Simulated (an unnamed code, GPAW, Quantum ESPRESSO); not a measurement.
# Bands by layer and vacuum level of bilayer T-MgBr2, part 7 of 7

Aim: the bands that angle-resolved photoemission would see on bilayer T-MgBr2, and the vacuum level.

unnamed code, Quantum ESPRESSO 7.5 and GPAW 26.7.0; DFT, PBEsol, plane-wave PAW, default files, scalar-relativistic (the session's first sound run).

So far, gap on the k-mesh (eV): step 3 (relaxing the atoms, PBEsol) 4.64; step 4 (bands by layer, PBEsol) 4.64; step 9 (GPAW, plane waves, PBEsol, GPAW) 4.66.

## Step 10: GPAW with atomic orbitals

This step: DFT, PBEsol, PAW datasets of GPAW, numerical atomic orbitals (LCAO), scalar-relativistic (GPAW 26.7.0).

An atomic-orbital basis pays off in large cells; this run shows what it costs in accuracy.

File run.py:

```python
import json
import numpy as np
from ase import Atoms
from ase.parallel import paropen
from gpaw import GPAW, PW, FermiDirac, Mixer, MixerDif, setup_paths

setup_paths.insert(0, '.')
atoms = Atoms(['Br', 'Mg', 'Br', 'Br', 'Mg', 'Br'],
              cell=[[3.81, 0.0, 0.0], [-1.905, 3.299557, 0.0], [0.0, 0.0, 24.39]],
              scaled_positions=[[0.333333, 0.666667, 0.685047], [-0.0, -0.0, 0.623559], [0.666667, 0.333333, 0.56234], [0.333333, 0.666667, 0.43766], [0.0, 0.0, 0.376441], [0.666667, 0.333333, 0.314953]],
              pbc=(True, True, True))
params = dict(mode='lcao',
              xc='PBEsol',
              kpts={'size': (12, 12, 1), 'gamma': True},
              occupations=FermiDirac(0.02),
              nbands=-10,
              maxiter=200,
              txt='gs.txt',
              basis='dzp',
              h=0.2,
              mixer=Mixer(0.05, 8, 80))
atoms.calc = calc = GPAW(**params)
atoms.get_potential_energy()
ef = calc.get_fermi_level()
nk, ns = len(calc.get_ibz_k_points()), calc.get_number_of_spins()
out = dict(free=atoms.get_potential_energy(force_consistent=True), ef=ef, nel=calc.get_number_of_electrons(), cell=atoms.cell[:], frac=atoms.get_scaled_positions(wrap=False),
           eig=[[calc.get_eigenvalues(k, s) for k in range(nk)] for s in range(ns)], forces=atoms.get_forces(apply_constraint=False))
out['v'] = calc.get_electrostatic_potential().mean(axis=(0, 1))
out['site_potential'] = calc.get_atomic_electrostatic_potentials()
dos = calc.dos(shift_fermi_level=False)
e = ef + np.arange(-30, 12, 0.05)
out['e'], out['dos'] = e - ef, dos.raw_dos(e, width=0.12)
kpts = [[0.333333, 0.333333, 0.0], [0.316667, 0.316667, 0.0], [0.3, 0.3, 0.0], [0.283333, 0.283333, 0.0], ..., [0.35, 0.3, 0.0]]  # list cut here
bands = calc.fixed_density(kpts=kpts, symmetry='off', txt='bands.txt')
out['band_e'] = [[bands.get_eigenvalues(k, s) for k in range(len(kpts))] for s in range(ns)]
bands.write('bands.gpw', mode='all')
with paropen('out.json', 'w') as f:
    json.dump(out, f, default=lambda a: a.tolist())
```

Started as:

```sh
$ gpaw-setup -f PBEsol Br > setup.log
$ gpaw-setup -f PBEsol Mg > setup.log
$ OMP_NUM_THREADS=1 mpirun -n 8 gpaw python run.py > run.log
```

Numbers of over 12 decimals in the logs are rounded to 6 here.

Log:

```text
__  _  _
 | _ |_)|_||  |
 |__||  | ||/\| - 26.7.0

units:  Angstrom and eV
cores:  8
OpenMP: True

Versions:

Paths:

Git-hashes:

OMP_NUM_THREADS: 1

Environment variables:
  GPAW_CPUPY:          False
  GPAW_DEBUG:          False
  GPAW_MPI_BACKEND:    cgpaw
  GPAW_MPI_OPTIONS:    None
  GPAW_NO_C_EXTENSION: False
  GPAW_NO_GPU_MPI:     False
  GPAW_TRACE:          False
  GPAW_USE_GPUS:       False

Input parameters:
  mode=LCAO(),
  basis={'default': 'dzp'},
  h=0.2,
  kpts=MonkhorstPack(size=(12, 12, 1), gamma=True),
  maxiter=200,
  mixer=Pulay(name='pulay', nmaxold=8, beta=0.05, weight=80, sigma=0.015, g_ss=None),
  nbands=-10,
  occupations=Occupations(name='fermi-dirac', width=0.02, fixmagmom=False),
  xc=XC(name='PBEsol')

         Br

       Mg
             Br

         Br

       Mg

             Br

Atoms  # Å, Bohr magnetons
|   | symbol |         x |        y |         z |    initial magnetic moments |
|---|--------|-----------|----------|-----------|-----------------------------|
| 0 |     Br | -0.000002 | 2.199706 | 16.708296 | ( 0.0000,  0.0000,  0.0000) |
| 1 |     Mg |  0.000000 | 0.000000 | 15.208604 | ( 0.0000,  0.0000,  0.0000) |
| 2 |     Br |  1.905002 | 1.099851 | 13.715473 | ( 0.0000,  0.0000,  0.0000) |
| 3 |     Br | -0.000002 | 2.199706 | 10.674527 | ( 0.0000,  0.0000,  0.0000) |
| 4 |     Mg |  0.000000 | 0.000000 |  9.181396 | ( 0.0000,  0.0000,  0.0000) |
| 5 |     Br |  1.905002 | 1.099851 |  7.681704 | ( 0.0000,  0.0000,  0.0000) |

Unit cell  # Å
| periodic |         x |        y |         z |   lengths |     angles |
|----------|-----------|----------|-----------|-----------|------------|
|      yes |  3.810000 | 0.000000 |  0.000000 |  3.810000 |  90.000000 |
|      yes | -1.905000 | 3.299557 |  0.000000 |  3.810000 |  90.000000 |
|      yes |  0.000000 | 0.000000 | 24.390000 | 24.390000 | 119.999998 |

Number of symmetries: 2
Symmetry operations  # r_c * U_cc + t_c -> r_c
|   | kind |            matrix            |
|---|------|------------------------------|
| 0 |  E   |  1, 0, 0,  0, 1, 0,  0, 0, 1 |
| 1 |  i   | -1, 0, 0,  0,-1, 0,  0, 0,-1 |

BZ-sampling:
  Number of BZ points: 144
  Number of IBZ points: 74

  Monkhorst-Pack size: [12, 12, 1]
  Monkhorst-Pack shift: [0.041667, 0.041667, 0.0]

K-points  # in reciprocal-cell coordinates
|     |                                coordinates |     weight |
|-----|--------------------------------------------|------------|
|   0 | ( -0.00000000,  -0.00000000,   0.00000000) | 0.00694444 |
|   1 | ( -0.00000000,   0.08333333,   0.00000000) | 0.01388889 |
|   2 | ( -0.00000000,   0.16666667,   0.00000000) | 0.01388889 |
|   3 | ( -0.00000000,   0.25000000,   0.00000000) | 0.01388889 |
|   4 | ( -0.00000000,   0.33333333,   0.00000000) | 0.01388889 |
|   5 | ( -0.00000000,   0.41666667,   0.00000000) | 0.01388889 |
|   6 | ( -0.00000000,   0.50000000,   0.00000000) | 0.00694444 |
|   7 | (  0.08333333,  -0.41666667,   0.00000000) | 0.01388889 |
|   8 | (  0.08333333,  -0.33333333,   0.00000000) | 0.01388889 |
|   9 | (  0.08333333,  -0.25000000,   0.00000000) | 0.01388889 |
| ... |                                            |            |
[...]
basis functions: 90
Spin-components: 1 (collinear spins)
Bands:           34
Projectors:      30
Spin-degeneracy: 2
Datatype:        <class 'complex'>

  Storage: CPU
  Wave functions: 3_623_040 bytes (452_880 per core)

Parallelization:
  kpt:    8
  domain: 1
  band:   1

Density:
  Valence electrons: 48.0
  Components: 1
  Grid points: [ 16  16 120]
  Charge: 0.0  # |e|

Potential:
  Grid points: [ 16  16 120]

species:
  Br:
    name:    Bromine
    Z:       35.0
    valence: 7
    core:    28
    charge:  0.0  # [|e|]
    compensation charges:
      type: gauss
      rc: 0.35  # [Å]
      lmax: 2
    cutoffs:
      filter: 1.98  # [Å]
      core: 2.38  # [Å]
    projectors
    | kind |    occ | energy [eV] | rcut [Å] |
    |------|--------|-------------|----------|
    |   4s |  2.000 |     -20.120 |    1.111 |
    |   4p |  5.000 |      -7.856 |    1.111 |
    |    s |        |       7.091 |    1.111 |
    |    p |        |      19.355 |    1.111 |
    |    d |        |       0.000 |    1.111 |

    LCAO basis set for Br:
      Name: dzp
      File: Br.dzp.basis.gz
      Number of radial functions: 5
      Number of spherical harmonics: 13
        l=0, rc=5.3594 Bohr: 4s-sz confined orbital
        l=1, rc=6.8125 Bohr: 4p-sz confined orbital
        l=0, rc=2.9375 Bohr: 4s-dz split-valence wave
        l=1, rc=3.8906 Bohr: 4p-dz split-valence wave
        l=2, rc=6.8125 Bohr: d-type Gaussian polarization
      Number of RI-basis functions 0

  Mg:
    name:    Magnesium
    Z:       12.0
    valence: 10
    core:    2
    charge:  0.0  # [|e|]
    compensation charges:
      type: gauss
      rc: 0.33  # [Å]
      lmax: 2
    cutoffs:
      filter: 1.86  # [Å]
      core: 0.54  # [Å]
    projectors
    | kind |    occ | energy [eV] | rcut [Å] |
    |------|--------|-------------|----------|
    |   2s |  2.000 |     -79.588 |    1.090 |
    |   3s |  2.000 |      -4.679 |    1.090 |
    |   2p |  6.000 |     -46.550 |    1.085 |
    |   3p |  0.000 |      -1.306 |    1.085 |
[...]
|  73 | (  0.50000000,   0.50000000,   0.00000000) | 0.00694444 |

basis functions: 90
Spin-components: 1 (collinear spins)
Bands:           34
Projectors:      30
Spin-degeneracy: 2
Datatype:        <class 'complex'>

  Storage: CPU
  Wave functions: 3_623_040 bytes (452_880 per core)

Parallelization:
  kpt:    8
  domain: 1
  band:   1

Density:
  Valence electrons: 48.0
  Components: 1
  Grid points: [ 16  16 120]
  Charge: 0.0  # |e|

Potential:
  Grid points: [ 16  16 120]

species:
  Br:
    name:    Bromine
    Z:       35.0
    valence: 7
    core:    28
    charge:  0.0  # [|e|]
    compensation charges:
      type: gauss
      rc: 0.35  # [Å]
      lmax: 2
    cutoffs:
      filter: 1.98  # [Å]
      core: 2.38  # [Å]
    projectors
    | kind |    occ | energy [eV] | rcut [Å] |
    |------|--------|-------------|----------|
    |   4s |  2.000 |     -20.120 |    1.111 |
    |   4p |  5.000 |      -7.856 |    1.111 |
    |    s |        |       7.091 |    1.111 |
    |    p |        |      19.355 |    1.111 |
    |    d |        |       0.000 |    1.111 |

    LCAO basis set for Br:
      Name: dzp
      File: Br.dzp.basis.gz
      Number of radial functions: 5
      Number of spherical harmonics: 13
        l=0, rc=5.3594 Bohr: 4s-sz confined orbital
        l=1, rc=6.8125 Bohr: 4p-sz confined orbital
        l=0, rc=2.9375 Bohr: 4s-dz split-valence wave
        l=1, rc=3.8906 Bohr: 4p-dz split-valence wave
        l=2, rc=6.8125 Bohr: d-type Gaussian polarization
      Number of RI-basis functions 0

  Mg:
    name:    Magnesium
    Z:       12.0
    valence: 10
    core:    2
    charge:  0.0  # [|e|]
    compensation charges:
      type: gauss
      rc: 0.33  # [Å]
      lmax: 2
    cutoffs:
      filter: 1.86  # [Å]
      core: 0.54  # [Å]
    projectors
    | kind |    occ | energy [eV] | rcut [Å] |
    |------|--------|-------------|----------|
    |   2s |  2.000 |     -79.588 |    1.090 |
    |   3s |  2.000 |      -4.679 |    1.090 |
    |   2p |  6.000 |     -46.550 |    1.085 |
    |   3p |  0.000 |      -1.306 |    1.085 |
    |    d |        |       0.000 |    1.037 |

    LCAO basis set for Mg:
      Name: dzp
      File: Mg.dzp.basis.gz
      Number of radial functions: 9
      Number of spherical harmonics: 19
        l=0, rc=2.7969 Bohr: 2s-sz confined orbital
        l=0, rc=9.2344 Bohr: 3s-sz confined orbital
        l=1, rc=3.1406 Bohr: 2p-sz confined orbital
        l=1, rc=12.7188 Bohr: 3p-sz confined orbital
        l=0, rc=1.8125 Bohr: 2s-dz split-valence wave
        l=0, rc=5.5156 Bohr: 3s-dz split-valence wave
        l=1, rc=2.0938 Bohr: 2p-dz split-valence wave
        l=1, rc=7.7969 Bohr: 3p-dz split-valence wave
        l=1, rc=9.2344 Bohr: p-type Gaussian polarization
      Number of RI-basis functions 0

Reference energy: -294296.796918  # eV

eigensolver:
  <gpaw.new.lcao.eigensolver.LCAOEigensolver object at 0xdbc78c82240>
density mixing:
  Pulay-Mixer
  Linear mixing parameters: 0.05
  Old densities: 8
  Fourier metric: weight=80, sigma=0.015

occupation numbers:
  Fermi-Dirac:
    width: 0.0200  # eV

FastPoissonSolver using
    Stencil: 8*3+1=25 point O(h^6) finite-difference Laplacian
    FFT axes: [np.int64(0), np.int64(1), np.int64(2)]
    FST axes: []

xc functional:
  name: PBEsol with 2 nearest neighbor stencil
interpolation: tri-quintic # 5. degree polynomial

convergence criteria:
- Maximum [total energy] change in last 3 cyles: 0.0005 eV / valence electron
- Maximum integral of absolute [dens]ity change: 0.0001 electrons / valence electron
- Maximum integral of absolute [eigenst]ate change: 4e-08 eV^2 / valence electron
maximum number of iterations: 200

SCF iterations
|iter     |      energy | eigst |  dens |
|---------|-------------|-------|-------|
|iter:   1|  -18.532581 |      c|       |
|iter:   2|  -18.499102 |      c| -1.43 |
|iter:   3|  -18.369171 |      c| -1.45 |
|iter:   4|  -18.351396 |      c| -1.76 |
|iter:   5|  -18.351394c|      c| -2.56 |
|iter:   6|  -18.350958c|      c| -2.58 |
|iter:   7|  -18.350813c|      c| -2.93 |
|iter:   8|  -18.350780c|      c| -3.56 |
|iter:   9|  -18.350778c|      c| -4.04c|

Converged in 9 steps
Energy contributions relative to reference atoms: (reference = -294296.796918)

Energy contributions:
  Kinetic:          45.446715
  Coulomb:         -40.599588
  Zero:              0.128438
  External:          0.000000
  Xc:              -23.326342
  Entropy:          -0.000000
  Spinorbit:         0.000000
  ----------------------------
  Free energy:     -18.350778
  Extrapolated:    -18.350778

dipole moment: (-5.454176, -9.446911, 0.000000)  # |e|*Ang

Fermi level: -0.275
Eigenvalues  # (at kpt = [-0.000, -0.000, 0.000])
| band index |      eig [eV] | occ [0-2] |
|------------|---------------|-----------|
|          0 |       -77.196 |     2.000 |
|        ... |               |           |
|         16 |        -3.450 |     2.000 |
|         17 |        -3.370 |     2.000 |
|         18 |        -3.370 |     2.000 |
|         19 |        -3.176 |     2.000 |
|         20 |        -3.175 |     2.000 |
|         21 |        -3.174 |     2.000 |
|         22 |        -3.123 |     2.000 |
|         23 |        -3.122 |     2.000 |
|         24 |         1.616 |     0.000 |
[...]
|         28 |         5.649 |     0.000 |
|         29 |         5.650 |     0.000 |
|         30 |         5.765 |     0.000 |
|         31 |         5.766 |     0.000 |
|        ... |               |           |
|         33 |         6.864 |     0.000 |

Gap: 4.712 eV
Transition (v -> c):
  (s=0, k=11, n=23, [0.08, -0.08, 0.00]) -> (s=0, k=0, n=24, [-0.00, -0.00, 0.00])
Direct/indirect transitions are different
Direct gap: 4.738 eV
Transition at: (s=0, k=0, n=23, [-0.00, -0.00, 0.00])

Forces  # eV/Ang
|        x |        y |        z |
|----------|----------|----------|
| -0.00000 |  0.00000 |  0.27318 |  # Br   0
|  0.00000 | -0.00000 |  0.00170 |  # Mg   1
|  0.00000 | -0.00000 | -0.23096 |  # Br   2
| -0.00000 |  0.00000 |  0.23096 |  # Br   3
| -0.00000 |  0.00000 | -0.00170 |  # Mg   4
|  0.00000 | -0.00000 | -0.27318 |  # Br   5

```

This step gave:

- free energy: -18.35 eV
- Fermi energy: -0.2747 eV
- gap on the k-mesh: 4.712 eV
- ionisation potential, upper face: 7.572 eV
- upper vacuum level less the lowest empty level (Kohn–Sham affinity): 2.860 eV
- ionisation potential, lower face: 7.572 eV

A(k,E), total over k along the path and E. Zero: valence-band maximum.

Values in eV⁻¹, 12 rows by 16 columns, each cell a mean:
```
2.0 2.0 1.7 1.8 1.2 1.6 0.7 1.4 1.9 2.2 1.9 1.8 1.8 1.0 1.2 1.9
0.1 0.1 0.1 0.2 1.3 1.4 2.2 1.7 1.7 1.1 1.4 1.9 2.0 2.0 0.7 0.1
0.0 0.0 0.0 0.0 0.0 0.6 1.1 0.9 0.2 0.0 0.0 0.0 0.1 0.0 0.0 0.0
0.0 0.0 0.0 0.0 0.0 0.0 0.0 0.0 0.0 0.0 0.0 0.0 0.0 0.0 0.0 0.0
0.0 0.0 0.0 0.0 0.0 0.0 0.0 0.0 0.0 0.0 0.0 0.0 0.0 0.0 0.0 0.0
0.0 0.0 0.0 0.0 0.0 0.0 0.1 0.1 0.0 0.0 0.0 0.0 0.0 0.0 0.0 0.0
0.1 0.1 0.1 0.1 0.2 0.3 0.5 0.4 0.3 0.2 0.1 0.1 0.1 0.1 0.1 0.1
2.8 2.9 3.2 5.2 5.6 7.9 8.1 8.2 6.8 4.9 3.9 3.8 3.7 3.6 2.8 2.9
2.2 2.8 3.6 3.0 3.5 1.4 0.7 0.9 2.4 3.1 3.8 3.7 4.1 3.9 3.1 2.2
4.6 3.8 3.0 2.4 1.3 1.0 0.9 0.9 1.1 2.0 2.2 1.3 0.8 1.1 3.2 4.5
1.9 1.8 1.9 1.3 1.0 1.0 1.1 1.0 1.0 1.3 1.8 2.8 2.9 2.9 2.4 1.9
0.1 0.1 0.0 0.0 0.0 0.0 0.0 0.0 0.0 0.0 0.0 0.1 0.1 0.1 0.1 0.1
```
Columns: k along the path (Å⁻¹) from 0 to 2.60; rows upwards: E (eV) from -4.88 to 7.17.

Peaks of A(k,E) at the labelled points: for each region the eleven nearest the zero at most, each over 6 % of that point's highest, and the highest may be left out; weight and spread sum the levels within three half widths or 0.3 eV, so near peaks share levels. Peaks of the spectral function, the first 40 of 91 rows:

```tsv
point	weight on	E (eV)	A (1/eV)	weight near the peak	rms spread of levels (eV)
K	total	-3.2	7.232	2	0.073
K	total	-3.06	7.324	2	0.073
K	total	-2.68	13.3	4	0.141
K	total	-2.4	13.33	4	0.141
K	total	-2	6.809	2	0.107
K	total	-1.78	6.873	2	0.107
K	total	-0.88	12.96	2	0
K	total	-0.46	12.93	2	0
K	total	6.42	6.578	2	0.135
K	total	6.7	6.455	2	0.135
K	top	-3.2	1.945	0.589	0.073
K	top	-3.06	2.325	0.589	0.073
K	top	-2.68	3.294	1.197	0.139
K	top	-2.4	4.677	1.197	0.139
K	top	-2	2.066	0.557	0.107
K	top	-1.78	1.763	0.557	0.107
K	top	-0.88	4.272	0.661	0
K	top	-0.46	3.562	0.55	0
K	top	6.42	2.336	0.719	0.135
K	top	6.7	2.347	0.719	0.135
K	middle	-3.2	3.342	0.823	0.072
K	middle	-3.06	2.674	0.823	0.072
K	middle	-2.68	6.717	1.607	0.136
K	middle	-2.4	3.977	1.607	0.136
K	middle	-2	2.677	0.886	0.107
K	middle	-1.78	3.346	0.886	0.107
K	middle	-0.88	4.42	0.678	0
K	middle	-0.46	5.802	0.901	0
K	middle	6.42	1.905	0.562	0.135
K	middle	6.7	1.761	0.562	0.135
Γ	total	-3.28	6.227	1	0
Γ	total	-2.74	6.217	1	0
Γ	total	-0.88	6.497	1	0
Γ	total	-0.34	17.38	7	0.12
Γ	total	-0.28	18.13	9	0.132
Γ	total	-0.08	26.43	9	0.132
Γ	total	4.72	6.222	1	0
Γ	total	5.4	6.352	1	0
Γ	total	6.08	7.602	2	0.049
Γ	total	6.16	7.759	2	0.049
```

The planar mean, electrostatic potential oscillates, so the rows of the table below give means over windows of 1 Å about each position, cut where the curve ends. Its maxima inside the range that stand out by 2 % of the span (Å: eV): 8.5: -0.976, 9.9: -1.05, 12.2: 6.93, 14.5: -1.05, 15.9: -0.976. Its minima: 7.7: -10.3, 9.1: -4.49, 10.7: -10.3, 13.7: -10.3, 15.2: -4.49, 16.7: -10.3.

From the valence-band maximum. Planar mean, electrostatic potential against z; means over each step:

```tsv
z (Å)	planar mean, electrostatic potential (eV)
0	7.57
1	7.57
2	7.57
3	7.57
4	7.57
5	7.57
6	7.31
7	1.22
8	-6.09
9	-3.03
10	-3.33
11	-4.24
12	6.34
13	1.63
14	-6.37
15	-3.00
16	-3.07
17	-4.62
18	6.52
19	7.55
20	7.57
21	7.57
22	7.57
23	7.57
24	7.57
```

The DOS has structure finer than the step of the table below, so its rows give means over 0.5 eV, whole bins alone (the curve runs from -15.1 to 7.92 eV). Peaks (eV: height): -12.98: 17.3, -3.08: 7.22, -0.38: 15.8, 6.42: 5.87, 7.12: 4.25.

DOS against E, zero at the valence-band maximum; means over each step:

E (eV), DOS (states/eV/cell) and a bar:
```
    -14.5        0.0 
    -14.0        0.4 #
    -13.5        4.2 ##########
    -13.0       11.2 ############################
    -12.5        0.1 
    -12.0        0.0 
    -11.5        0.0 
    -11.0        0.0 
    -10.5        0.0 
    -10.0        0.0 
     -9.5        0.0 
     -9.0        0.0 
     -8.5        0.0 
     -8.0        0.0 
     -7.5        0.0 
     -7.0        0.0 
     -6.5        0.0 
     -6.0        0.0 
     -5.5        0.0 
     -5.0        0.0 
     -4.5        0.0 
     -4.0        0.0 
     -3.5        3.1 #######
     -3.0        7.0 #################
     -2.5        4.1 ##########
     -2.0        3.6 #########
     -1.5        6.6 ################
     -1.0        7.5 ##################
     -0.5       12.3 ##############################
      0.0        4.0 ##########
      0.5        0.0 
      1.0        0.0 
      1.5        0.0 
      2.0        0.0 
      2.5        0.0 
      3.0        0.0 
      3.5        0.0 
      4.0        0.0 
      4.5        0.0 
      5.0        0.2 
      5.5        0.9 ##
      6.0        3.7 #########
      6.5        3.6 #########
      7.0        3.1 ########
      7.5        2.5 ######
```

Levels are drawn here with a half width of 0.05 eV, so heights of A(k,E) don't compare between steps with other widths.

## Step 11: One cell, several programs

Same cell, functional and SCF mesh; potentials, basis and cutoffs are each program's own. Levels count from each run's own zero. The LCAO run uses a double-zeta polarised basis, which isn't converged: its levels can miss those of plane waves by tenths of an eV or more, filled ones included.

```tsv
quantity	unnamed code	QE	GPAW	GPAW LCAO
ionisation potential, upper face (eV)	7.34	7.34	7.34	7.57
level at K (eV)	-1.94	-1.94	-1.94	-1.99
level at K (eV)	-1.72	-1.72	-1.72	-1.78
level at K (eV)	-0.90	-0.90	-0.90	-0.88
level at K (eV)	-0.48	-0.48	-0.48	-0.46
level at Γ (eV)	-0.34	-0.34	-0.34	-0.35
level at Γ (eV)	-0.09	-0.09	-0.09	-0.08
level at Γ (eV)	-0.06	-0.06	-0.06	-0.08
level at Γ (eV)	0.00	0.00	0.00	-0.03
level at M (eV)	-0.65	-0.65	-0.65	-0.58
level at M (eV)	-0.59	-0.59	-0.59	-0.58
level at M (eV)	-0.54	-0.54	-0.54	-0.53
level at M (eV)	-0.39	-0.39	-0.39	-0.35
```

## Step 12: Results

```
ionisation potential          : 7.34 eV
electron affinity (Kohn–Sham) : 2.69 eV
```

What this shows: The valence top of bilayer T-MgBr2 lies 7.34 eV below the vacuum and the lowest empty level 2.69 eV. The gap on the path is nearly direct (the least direct gap, at Γ, is within 0.03 eV). The scalar-relativistic gap is 0.53 eV wider than in the crystal as given, the usual direction, since the bands that disperse along the stacking narrow in few sheets; relaxation of the sheet may add to it. At 21.2 eV the valence spectrum has its highest listed peaks within 10.8 eV at 0.6 eV (Br 4p) and 2.8 eV (Br 4p). At 1486.7 eV the valence spectrum has its highest listed peaks within 13 eV at 0.6 eV (Br 4p) and 2.9 eV (Br 4p). The shell named is the one with most of the intensity, cross sections included, not always the one with most states there. In the main run, from 1486.7 eV towards hard X-rays the Br 4s share grows by 21 points, as its cross section falls more slowly with photon energy than those of the shells it gains on. The plane-wave programs agree on the ionisation potential, upper face to 0.01 eV. Over the 12 levels in this table, those of QE differ from the unnamed code's by 0.000 eV on average and 0.001 eV at most, matching each to the nearest level within 0.3 eV. Over the 12 levels in this table, those of GPAW differ from the unnamed code's by 0.001 eV on average and 0.002 eV at most, matching each to the nearest level within 0.3 eV. Over the 12 levels in this table, those of GPAW LCAO differ from the unnamed code's by 0.028 eV on average and 0.065 eV at most, matching each to the nearest level within 0.3 eV. The in-plane lattice is the parent's, not this functional's own, and band edges are sensitive to such strain. The affinity uses the Kohn–Sham gap, which is too small, so the true affinity is lower and the true ionisation potential usually higher.

[Logs are printed without paths, hosts, clocks, repeated set-up lines and the standing remarks that a program may print on its own settings, such as how far it seeks lower states.]

[Hosts, paths, dates, database ids (printed as entryN), source tags and the programs' standing remarks are cut or masked in the printed files.]

[Maps of the electrostatic potential energy from the unnamed code leave out the sawtooth potential of an applied field or a dipole correction, so their vacuum need not be flat; work functions include it.]
